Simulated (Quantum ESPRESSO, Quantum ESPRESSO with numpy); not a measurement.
```cif
data_libr
_symmetry_space_group_name_H-M 'Fm-3m'
_symmetry_Int_Tables_number 225
_cell_length_a 5.5013
_cell_length_b 5.5013
_cell_length_c 5.5013
_cell_angle_alpha 90.000
_cell_angle_beta 90.000
_cell_angle_gamma 90.000
_cell_volume 166.49
loop_
_atom_site_label
_atom_site_type_symbol
_atom_site_symmetry_multiplicity
_atom_site_Wyckoff_symbol
_atom_site_fract_x
_atom_site_fract_y
_atom_site_fract_z
_atom_site_occupancy
Li1 Li 4 a 0.00000 0.00000 0.00000 1
Br1 Br 4 b 0.50000 0.00000 0.00000 1
_calc_subject 'What limits the mobility in LiBr'
_calc_method 'DFT LDA, scalar-relativistic, plane waves, PseudoDojo norm-conserving pseudopotentials'
_calc_program 'Quantum ESPRESSO 7.5 and Quantum ESPRESSO with numpy post-processing'
_calc_settings_of_one_run 'cutoff 74 Ry, 8×8×8 k-mesh, fixed occupations, acoustic sum rule “simple”, q direction (1, 0, 0)'
_calc_notes 'The continuum model cannot tell whether a carrier traps itself on a few atoms, as holes do in many halides and oxides. Two models stand side by side: the polaron model dresses the carrier and counts polar modes alone, while the relaxation-time model keeps the bare mass and adds acoustic and impurity scattering, so their mobilities need not agree. Hellwarth’s formula also reads low where kT is well under the phonon energy, by about 3kT/2ħω. These are closed-form models on parabolic, isotropic bands, good for trends. They leave out intervalley, optical deformation and piezoelectric scattering, so where polar coupling is weak the mobilities can be several times too high, for holes up to ten times. Semilocal functionals usually give gaps that are too small, and light masses that are too light along with them. Spin–orbit coupling is left out, which can shift and split bands of the heavier elements.'
_calc_electron_polaron 'α = 2.59, binding 104 meV, Hellwarth mobility (polar modes) 24.7 cm²/Vs at 300 K'
_calc_hole_polaron 'α = 6.3, binding 277 meV, Hellwarth mobility (polar modes) 1.09 cm²/Vs at 300 K'
_calc_electron_mobility_model_300_k_1e17_cm_minus3 '54.5 cm²/Vs'
_calc_electron_hydrogenic_level '10.4 meV, effective-mass donor or acceptor, conductivity mass and static constant'
_calc_electron_bohr_radius '33 Å'
_calc_hole_hydrogenic_level '32.4 meV, effective-mass donor or acceptor, conductivity mass and static constant'
_calc_hole_bohr_radius '10.6 Å'
_calc_wannier_exciton_binding '283, 7.85 meV, with eps_inf and with eps_static'
```

Wall times in the study that this comes from, which may hold more runs than are used here (LiBr, 2 atoms), on shared hosts:

| program | run | level | k-mesh | cutoff | dense mesh | hardware | runs | wall time |
| --- | --- | --- | --- | --- | --- | --- | --- | --- |
| Quantum ESPRESSO's pw.x | SCF | LDA | 6×6×6 to 8×8×8 | 44 Ry to 74 Ry | – | 4 MPI ranks of Intel Xeon Platinum 8259CL at 2.50GHz (Skylake/Cascade Lake) | 11 | 2.1 to 5 s each |
| Quantum ESPRESSO's pw.x | states at fixed density | LDA | 18×18×18 to 20×20×20 | 44 Ry to 74 Ry | 18×18×18 to 20×20×20 | 4 MPI ranks of Intel Xeon Platinum 8259CL at 2.50GHz (Skylake/Cascade Lake) | 4 | 7.3 to 35 s each |
| Quantum ESPRESSO's pw.x | bands at fixed density | LDA | – | 44 Ry to 74 Ry | – | 4 MPI ranks of Intel Xeon Platinum 8259CL at 2.50GHz (Skylake/Cascade Lake) | 18 | 1.9 to 26 s each |
| Quantum ESPRESSO's ph.x | phonons by linear response | LDA | 8×8×8 | 74 Ry | – | 4 MPI ranks of Intel Xeon Platinum 8259CL at 2.50GHz (Skylake/Cascade Lake) | 1 | 61 s |
| Quantum ESPRESSO's dynmat.x | zone-centre modes, IR and Raman | LDA | 8×8×8 | 74 Ry | – | 1 thread of Intel Xeon Platinum 8259CL at 2.50GHz (Skylake/Cascade Lake) | 2 | 0.6 s each |
| Quantum ESPRESSO's pw.x | SCF | PBE | 6×6×6 to 8×8×8 | 60 Ry to 74 Ry | – | 4 MPI ranks of Intel Xeon Platinum 8259CL at 2.50GHz (Skylake/Cascade Lake) | 8 | 3.1 to 7.3 s each |
| Quantum ESPRESSO's pw.x | states at fixed density | PBE | 18×18×18 | 60 Ry to 74 Ry | 18×18×18 | 4 MPI ranks of Intel Xeon Platinum 8259CL at 2.50GHz (Skylake/Cascade Lake) | 2 | 24 to 26 s each |
| Quantum ESPRESSO's pw.x | bands at fixed density | PBE | – | 60 Ry to 74 Ry | – | 4 MPI ranks of Intel Xeon Platinum 8259CL at 2.50GHz (Skylake/Cascade Lake) | 12 | 2.3 to 26 s each |
| Quantum ESPRESSO's pw.x | SCF | PBEsol | 6×6×6 to 8×8×8 | 74 Ry | – | 4 MPI ranks of Intel Xeon Platinum 8259CL at 2.50GHz (Skylake/Cascade Lake) | 7 | 3.1 to 4.8 s each |
| Quantum ESPRESSO's pw.x | states at fixed density | PBEsol | 18×18×18 | 74 Ry | 18×18×18 | 4 MPI ranks of Intel Xeon Platinum 8259CL at 2.50GHz (Skylake/Cascade Lake) | 1 | 26 s |
| Quantum ESPRESSO's pw.x | bands at fixed density | PBEsol | – | 74 Ry | – | 4 MPI ranks of Intel Xeon Platinum 8259CL at 2.50GHz (Skylake/Cascade Lake) | 9 | 1.9 to 27 s each |
| Quantum ESPRESSO's pw.x | SCF | PBE, spin-orbit | 8×8×8 | 74 Ry | – | 4 MPI ranks of Intel Xeon Platinum 8259CL at 2.50GHz (Skylake/Cascade Lake) | 1 | 18 s |
| Quantum ESPRESSO's pw.x | states at fixed density | PBE, spin-orbit | 16×16×16 | 74 Ry | 16×16×16 | 4 MPI ranks of Intel Xeon Platinum 8259CL at 2.50GHz (Skylake/Cascade Lake) | 1 | 85 s |
| Quantum ESPRESSO's pw.x | bands at fixed density | PBE, spin-orbit | – | 74 Ry | – | 4 MPI ranks of Intel Xeon Platinum 8259CL at 2.50GHz (Skylake/Cascade Lake) | 1 | 2 min |
| Quantum ESPRESSO's pw.x | cell relaxation | LDA | 8×8×8 | 74 Ry | – | 4 MPI ranks of Intel Xeon Platinum 8259CL at 2.50GHz (Skylake/Cascade Lake) | 1 | 24 s |
| Quantum ESPRESSO's pw.x | SCF (altered settings) | LDA | 8×8×8 | 18 Ry | – | 4 MPI ranks of Intel Xeon Platinum 8259CL at 2.50GHz (Skylake/Cascade Lake) | 1 | 1.4 s |
| Quantum ESPRESSO's pw.x | states at fixed density (altered settings) | LDA | 18×18×18 | 18 Ry | 18×18×18 | 4 MPI ranks of Intel Xeon Platinum 8259CL at 2.50GHz (Skylake/Cascade Lake) | 1 | 2.7 s |
| Quantum ESPRESSO's pw.x | bands at fixed density (altered settings) | LDA | – | 18 Ry | – | 4 MPI ranks of Intel Xeon Platinum 8259CL at 2.50GHz (Skylake/Cascade Lake) | 3 | 1.4 to 2.8 s each |

Each time is that of one step. Some steps read the files of earlier runs, which need not all be listed here.

[Launcher and loader lines and one remark on files are left out of these logs.]

[Logs are printed without paths, hosts, clocks, repeated set-up lines and the standing remarks that a program may print on its own settings, such as how far it seeks lower states.]

[Hosts, paths, dates, database ids (printed as entryN), source tags and the programs' standing remarks are cut or masked in the printed files.]
